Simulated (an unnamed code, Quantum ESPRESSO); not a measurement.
# H4C (I-43m): third-order response, part 4 of 4

Which lines does H4C (I-43m) show in Raman and infrared spectra?

Quantum ESPRESSO 8.0 development, patched; DFT LDA, scalar-relativistic, plane waves, PseudoDojo norm-conserving pseudopotentials.

So far. Step 7 (Modes with the sum rule): The rule moves no optical mode by more than 0.1 cm⁻¹. Step 10 (The LO-TO splitting (1 0 0)): The field moves one mode, from 1237 to 1245 cm⁻¹; the others stay.

## (11) The same in the unnamed code

A second program on the same cell, potentials, cutoff and meshes tests the implementation of the phonon response, not its convergence. Its field response is summed in its own way. Its k mesh is centred on Γ.

This step: DFT LDA, scalar-relativistic, plane waves, PseudoDojo norm-conserving pseudopotentials (unnamed code).

input.yaml

```yaml
crystal:
  lattice:
    - [2.109415809, 2.109415809, 2.109415809]
    - [-2.109415809, 2.109415809, 2.109415809]
    - [-2.109415809, -2.109415809, 2.109415809]
  atoms:
    - { symbol: H, position: [0.0, 0.0, 0.3010696174] }
    - { symbol: H, position: [0.0, 0.6989303826, 0.0] }
    - { symbol: H, position: [0.6989303826, 0.3010696174, 0.6989303826] }
    - { symbol: H, position: [0.3010696174, 0.0, 0.0] }
    - { symbol: C, position: [0.0, 0.0, 0.0] }
kpoints:
  mp_grid: { grid: [8, 8, 8] }
hamiltonian:
  xc: lda
  pseudopotentials: { kind: nc, accuracy: standard }
scf:
  occupations: { method: fixed }
output:
  eigenvalues: true
basis:
  ecutwfc: 1006.821
phonons:
  method: dfpt
  dielectric: true
  rigid_motions: translations
  raman: true
```

Run with:

```bash
$ dft run input.yaml --threads 4 --pin off --max-ram 8192MiB --backend cpu --events-out ev --progress --plain --runs-dir out
```

The log of the run:

```text
Warning: basis.ecutwfc = 1006.821 eV is below the records' recommended 1115.666836 eV, and the density's cutoff is lower with it unless basis.ecutrho_ratio is high enough to keep the records' density cutoff: compare with a run at a higher cutoff
Engine: dft, aarch64-unknown-linux-gnu
Pseudopotentials: kind: nc
Pseudopotential: H, nc, valence charge 1, recommended cutoff 1006.821291 eV (normal), H.nc.paw (PseudoDojo's, or run here from an input of PseudoDojo's; its table is named by hamiltonian.pseudopotentials.accuracy)
Pseudopotential: C, nc, valence charge 4, recommended cutoff 1115.666836 eV (normal), C.nc.paw (PseudoDojo's, or run here from an input of PseudoDojo's; its table is named by hamiltonian.pseudopotentials.accuracy)
Functional definition: SPW92
  exchange = slater_x
  correlation = pw_c
Crystal: 5 atoms, lattice volume = 37.545 Å³
Basis set: ecut = 1006.821 eV, 2731 PW (Γ), exchange–correlation on 80×80×80 points (8 copies of the dense FFT grid, shifted against one another)
Bands: 9, of which v1, the nominal top of the filled ones, is band 4 counted from 1 (3 counted from 0)
Symmetry: 24 space group operations
k-points: 150 of 512 (irreducible under 2 space group operations, time reversal used)
Non-local potential: H, projectors of the file, l = 0: 2, l = 1: 1
Non-local potential: C, projectors of the file, l = 0: 2, l = 1: 2
Initial density: superposition of atomic densities (chi_scale 0.1, normalization cell, long waves kept (reshape's long-wave potential 0.01 eV rms))
Initial wavefunctions: pseudopotential atomic-orbital guess
Functional: x = slater, c = lda
SCF iter   1: F=—  HF=-230.601560 eV  |F-HF|=—  |Δ(HF+E_count)|=         —  Δρ=1.37e-1  dr2=8.47e0  ethr=3.10e-3  ⟨swp⟩=6.0  Hψ=9136  notcnv=0  defer=328
preconditioner: auto → none  [insulator: Δε(μ)=9.719 eV  Ē_g=17.315 eV  n_scr=12 (ndim 8)  ℏωp=17.1 eV  f_vac=0.000  ε∞_Penn≈2.0]
SCF iter   2: F=—  HF=-227.816275 eV  |F-HF|=—  |Δ(HF+E_count)|=    2.79e0  Δρ=6.08e-2  dr2=7.44e-1  ethr=3.10e-3  ⟨swp⟩=4.9  Hψ=4638  notcnv=0  defer=435
SCF iter   3: F=—  HF=-227.596643 eV  |F-HF|=—  |Δ(HF+E_count)|=   2.20e-1  Δρ=2.26e-2  dr2=1.01e-1  ethr=3.10e-3  ⟨swp⟩=2.5  Hψ=2377  notcnv=0  defer=404
SCF iter   4: F=—  HF=-227.560341 eV  |F-HF|=—  |Δ(HF+E_count)|=   3.63e-2  Δρ=2.72e-3  dr2=1.81e-3  ethr=1.26e-3  ⟨swp⟩=2.0  Hψ=1594  notcnv=0  defer=386
SCF iter   5: F=—  HF=-227.559883 eV  |F-HF|=—  |Δ(HF+E_count)|=   4.58e-4  Δρ=2.54e-4  dr2=1.22e-5  ethr=2.26e-5  ⟨swp⟩=2.4  Hψ=2195  notcnv=0  defer=439
SCF iter   6: F=—  HF=-227.559880 eV  |F-HF|=—  |Δ(HF+E_count)|=   2.74e-6  Δρ=4.98e-5  dr2=4.63e-7  ethr=1.53e-7  ⟨swp⟩=2.5  Hψ=1696  notcnv=0  defer=312
SCF iter   7: F=—  HF=-227.559880 eV  |F-HF|=—  |Δ(HF+E_count)|=   7.75e-8  Δρ=5.56e-6  dr2=5.08e-9  ethr=5.78e-9  ⟨swp⟩=2.2  Hψ=1963  notcnv=0  defer=172
SCF iter   8: F=—  HF=-227.559880 eV  |F-HF|=—  |Δ(HF+E_count)|=   1.05e-9  Δρ=1.01e-6  dr2=1.97e-10  ethr=6.34e-11  ⟨swp⟩=2.1  Hψ=1562  notcnv=0  defer=172
SCF iter   9: F=-227.559880 eV  HF=-227.559880 eV  |F-HF|=1.71e-13  |Δ(HF+E_count)|=  4.21e-11  Δρ=3.20e-8  dr2=1.88e-13  ethr=1.25e-12  ⟨swp⟩=13.8  Hψ=10029  notcnv=0
SCF 1 converged in 9 iterations: F = -227.559880 eV  dr2 = 1.88e-13
DFPT response loops at Γ: preconditioner auto → none (the input reference at scf.mixing.eps_inf says where Resta's filter doesn't serve); β = 0.50; Broyden in place of MSR1
── the response to a field inside a basis, on 8×8×8 k-points: an SCF that follows is theirs, and a resumed run solves both again ──
Bands: 5, of which v1, the nominal top of the filled ones, is band 4 counted from 1 (3 counted from 0)
k-points: 26 of 512 (time reversal used)
Initial density: handed on by an earlier stage of this run
Initial wavefunctions: pseudopotential atomic-orbital guess (no wavefunctions were taken with the density)
Eigensolver: Dense (26 Hₖ)
SCF iter   1: F=—  HF=-227.560346 eV  |F-HF|=—  |Δ(HF+E_count)|=         —  Δρ=1.77e-4  dr2=1.88e-6  ethr=1.00e-1
preconditioner: auto → none  [insulator: Δε(μ)=7.907 eV  Ē_g=12.510 eV  n_scr=12 (ndim 8)  ℏωp=17.1 eV  f_vac=0.000  ε∞_Penn≈2.9]
SCF iter   2: F=—  HF=-227.560347 eV  |F-HF|=—  |Δ(HF+E_count)|=   6.81e-7  Δρ=8.76e-5  dr2=3.50e-7  ethr=2.35e-8
SCF iter   3: F=—  HF=-227.560347 eV  |F-HF|=—  |Δ(HF+E_count)|=   2.60e-7  Δρ=3.31e-5  dr2=5.90e-8  ethr=4.38e-9
SCF iter   4: F=-227.560347 eV  HF=-227.560347 eV  |F-HF|=2.96e-12  |Δ(HF+E_count)|=   3.91e-8  Δρ=3.74e-7  dr2=1.96e-11  ethr=7.37e-10
SCF 1 converged in 4 iterations: F = -227.560347 eV  dr2 = 1.96e-11
DFPT response loops at Γ: mixed as the last ones told, above
DFPT response loops at Γ: mixed as the last ones told, above
DFPT response loops at Γ: mixed as the last ones told, above
SCF converged after 9 iterations
Free energy (F): -227.559880 eV
Harris-Foulkes:  -227.559880 eV  (|F-HF|=1.71e-13)
Internal energy: -227.559880 eV  (E = F + TS)
E sigma→0 (E₀):  -227.559880 eV
Fermi energy:    -4.187068 eV
--- Per-component energies (eV) ---
  E_band       = -56.972548
  E_kinetic    = 176.149331
  E_local      = -258.902319  (includes V_loc(G=0)·N_el)
  E_nonlocal   = -19.969388
  E_hartree    = 79.143699
  E_xc         = -95.387561
  E_vxc        = -112.537566  (∫ρ·V_xc dr)
  E_ewald      = -108.593642
  E_smearing   = -0.000000  (= −TS)
  E_closure    = -0.000000  (closes the sum)
  Σ components = -227.559880   (vs F -227.559880, Δ=0.00e0)
--- Band table (eV; the first three rows and the last of 150) ---
  k-point 0: bands = ["-13.6278", "-4.1871", "-4.1871", "-4.1871", "3.4462", "7.8005", "7.8005", "7.8005", "13.7005"]
  k-point 1: bands = ["-13.5137", "-4.5650", "-4.3155", "-4.1968", "3.8274", "7.4381", "7.6789", "8.3126", "11.9781"]
  k-point 2: bands = ["-13.2119", "-5.4180", "-4.6020", "-4.2206", "4.5482", "6.7622", "7.4071", "9.7004", "11.6685"]
  k-point 149: bands = ["-12.0686", "-5.8590", "-5.8590", "-5.8590", "5.5078", "5.5078", "10.9177", "10.9177", "10.9177"]
--- Phonons (Γ-DFPT): 2 representative perturbations + reference, on 150 of 512 k-points (Σ response iterations 8) ---
  k mesh reduced under 2 symmetry operations, with k and −k counted as one. Each operation leaves every solved perturbation unchanged. A smaller set is not considered because the run solves the response to a homogeneous field
  ASR residual: 2.752e-5 → 0.000e0 eV/Å²; symmetrization residual: 1.319e-7 eV/Å²
  ASR residual per site (eV/Å²): 5.30e-6 5.30e-6 5.30e-6 5.30e-6 2.75e-5
  Γ frequencies (cm⁻¹): 0.00 0.00 0.00 218.68 218.68 218.68 1236.84 1236.84 1236.84 1434.18 1434.18 2910.70 3056.46 3056.46 3056.46
  ε∞ (high-frequency dielectric tensor):
        2.231564     0.000000     0.000000
       -0.000000     2.231564     0.000000
        0.000000     0.000000     2.231564
  ε⁰ (static dielectric tensor: ions relaxed, cell fixed):
        2.261604    -0.000000     0.000000
       -0.000000     2.261604    -0.000000
        0.000000    -0.000000     2.261604
  ε⁰ − ε∞ (ionic part):
        0.030041    -0.000000     0.000000
       -0.000000     0.030041    -0.000000
        0.000000    -0.000000     0.030041
  softest optical mode at Γ: 218.68 cm⁻¹; the repairs (sum rule, projections) moved no ω² at Γ by more than (1.84 cm⁻¹)²
  Born effective charges Z* (e; rows j = field, columns β = displacement):
    site 0:
         0.07044   -0.03397    0.03397
        -0.03397    0.07044    0.03397
         0.03397    0.03397    0.07044
    site 1:
         0.07044    0.03397    0.03397
         0.03397    0.07044   -0.03397
         0.03397   -0.03397    0.07044
    site 2:
         0.07044    0.03397   -0.03397
         0.03397    0.07044    0.03397
        -0.03397    0.03397    0.07044
    site 3:
         0.07044   -0.03397   -0.03397
        -0.03397    0.07044   -0.03397
        -0.03397   -0.03397    0.07044
    site 4:
        -0.28177    0.00000   -0.00000
        -0.00000   -0.28177   -0.00000
        -0.00000   -0.00000   -0.28177
  Z* charge neutrality: 2.556e-5 e pre-enforcement
  k-mesh period / interband length: 29.2 Å / 1.05 Å = 27.85 at k = (0.0000, 0.0000, 0.0000), direct gap 7.633 eV — 14 or more, which is no proof of convergence
  Raman tensors (in the event stream and the table raman_tensors.tsv): an entry may err by 3.6e-3 Å², one of the second-order susceptibility by 3.3e-4 pm/V (basis, points and sum rule); their sum over the sites missed zero by 2.757e-5 Å² ahead of its enforcement
  optical modes at Γ without the LO–TO term, one row a degenerate level:
      ω (cm⁻¹)  modes    IR ((D/Å)²/amu)  static Raman (Å⁴/amu)  depolarisation
        218.68      3             0.0000                 0.0000               —
       1236.84      3             2.4215                 1.9506           0.750
       1434.18      2             0.0000                 9.3836           0.750
       2910.70      1             0.0000               884.2218           0.000
       3056.46      3             0.0327               643.0565           0.750
  optical modes at Γ + LO–TO along q̂ = [1.0000, 0.0000, 0.0000]:
      ω (cm⁻¹)  modes    IR ((D/Å)²/amu)  static Raman (Å⁴/amu)  depolarisation
        218.68      3             0.0000                 0.0000               —
       1236.84      2             1.6143                 1.3004           0.750
       1245.12      1             0.8071                 0.5852           0.750
       1434.18      2             0.0000                 9.3836           0.750
       2910.70      1             0.0000               884.2218           0.000
       3056.46      2             0.0218               428.7043           0.750
       3056.50      1             0.0110               214.2337           0.750
  optical modes at Γ + LO–TO along q̂ = [0.0000, 1.0000, 0.0000]:
      ω (cm⁻¹)  modes    IR ((D/Å)²/amu)  static Raman (Å⁴/amu)  depolarisation
        218.68      3             0.0000                 0.0000               —
       1236.84      2             1.6143                 1.3004           0.750
       1245.12      1             0.8071                 0.5852           0.750
       1434.18      2             0.0000                 9.3836           0.750
       2910.70      1             0.0000               884.2218           0.000
       3056.46      2             0.0218               428.7043           0.750
       3056.50      1             0.0110               214.2337           0.750
  optical modes at Γ + LO–TO along q̂ = [0.0000, 0.0000, 1.0000]:
      ω (cm⁻¹)  modes    IR ((D/Å)²/amu)  static Raman (Å⁴/amu)  depolarisation
        218.68      3             0.0000                 0.0000               —
       1236.84      2             1.6143                 1.3004           0.750
       1245.12      1             0.8071                 0.5852           0.750
       1434.18      2             0.0000                 9.3836           0.750
       2910.70      1             0.0000               884.2218           0.000
       3056.46      2             0.0218               428.7043           0.750
       3056.50      1             0.0110               214.2337           0.750
```

Wall time 34 s (4 threads of Arm Neoverse V2, shared host); peak memory 0.91 GiB; 2.2 min of CPU time.

Numbers from this step:

* sum-rule residual before enforcement: 2.75e-5 eV/Å²
* miss of the charge sum rule: 2.56e-5 e
* lowest optical zone-centre mode: 218.7 cm⁻¹
* largest Born charge in size (third of the trace): 0.2818 e

Transverse modes. Lines of the infrared spectrum (strongest = 100):

| position (cm⁻¹) | label | IR intensity ((D/Å)²/amu), degenerate modes summed, relative |
| --- | --- | --- |
| 219 | T1 | 0.0 |
| 1237 | T2 | 100 |
| 1434 | E | 0.0 |
| 2911 | A1 | 0.0 |
| 3056 | T2 | 1.4 |

Activity x (w_L - w)^4 (n + 1)/w, 532 nm, 300 K. Raman lines, with heights relative to the strongest:

| position (cm⁻¹) | label | Stokes intensity, strongest 100 |
| --- | --- | --- |
| 219 | T1 | 0.0 |
| 1237 | T2 | 0.8 |
| 1434 | E | 3.1 |
| 2911 | A1 | 100 |
| 3056 | T2 | 67 |

## (12) The two compared: QE PseudoDojo and the unnamed code, PseudoDojo

Worked out from the results:

```
root-mean-square difference : 0.04 cm⁻¹
largest difference          : 0.07 cm⁻¹
```

The two runs side by side. Further quantities:

| quantity | QE PseudoDojo | unnamed code, PseudoDojo |
| --- | --- | --- |
| mean ε∞ | 2.232 | 2.232 |
| largest Born charge in size (e; the first before, the second after the charge sum rule) | 0.282 | 0.282 |
| summed IR intensity ((D/Å)²/amu) | 2.452 | 2.454 |
| summed Raman activity (Å⁴/amu) | 1538 | 1539 |

At the zone centre the largest difference (acoustic modes at Γ apart) is 0.002 % of the highest mode.

## (13) Results

```json
{"space group after relaxation": "I-43m", "volume per atom": "7.51 Å³", "gap on the k-mesh": "7.63 eV", "highest optical zone-centre mode (no LO-TO term)": "3056 cm⁻¹", "lowest optical zone-centre mode": "218.6 cm⁻¹", "highest mode moved by the LO-TO term": "1245 cm⁻¹", "mean high-frequency dielectric constant": "2.23", "largest Born charge in size (third of the trace)": "0.282 e", "mean static dielectric constant": "2.26", "imaginary optical modes at the zone centre (no q mesh in this session)": "none", "largest difference from the unnamed code, PseudoDojo": "0.07 cm⁻¹"}
```

The largest Raman activity of H4C (I-43m) lies at 2911 cm⁻¹ and the strongest infrared line at 1237 cm⁻¹ (transverse modes). At the LDA level the optical modes of H4C (I-43m) at the zone centre (no LO-TO term) run from 219 to 3056 cm⁻¹. Along the directions run, the highest mode that the macroscopic field moves lies at 1245 cm⁻¹. Lattice motion raises the mean dielectric constant from 2.232 to 2.262. Of the 12 optical modes, 3 are silent, 6 are both infrared and Raman active and 3 are Raman active alone. QE PseudoDojo and the unnamed code, PseudoDojo agree to 0.07 cm⁻¹ (0.002 % of the highest mode compared) on all solved modes but the acoustic ones at Γ, without the LO-TO term. These are harmonic frequencies at zero temperature: anharmonic shifts and linewidths and thermal expansion are left out. The relaxation ran at 74 Ry, under the 82 Ry recommended for these files; the stress of so short a basis can leave the cell about one per cent too small. The unnamed code warns that the cutoff lies 10 % under the one recommended for these files; agreement at one cutoff is not convergence. The build is a development version in which the Raman tensors of release 7.5 are mended; dynmat.x leaves out the electro-optic term of LO lines. The structure comes from a database and need not be the phase that is stable at ambient conditions.

[Host names and launcher messages were left out of these logs when they were recorded.]

[Logs are printed without paths, hosts, clocks, repeated set-up lines and the standing remarks that a program may print on its own settings, such as how far it seeks lower states.]

[Hosts, paths, dates, database ids (printed as entryN), source tags and the programs' standing remarks are cut or masked in the printed files.]
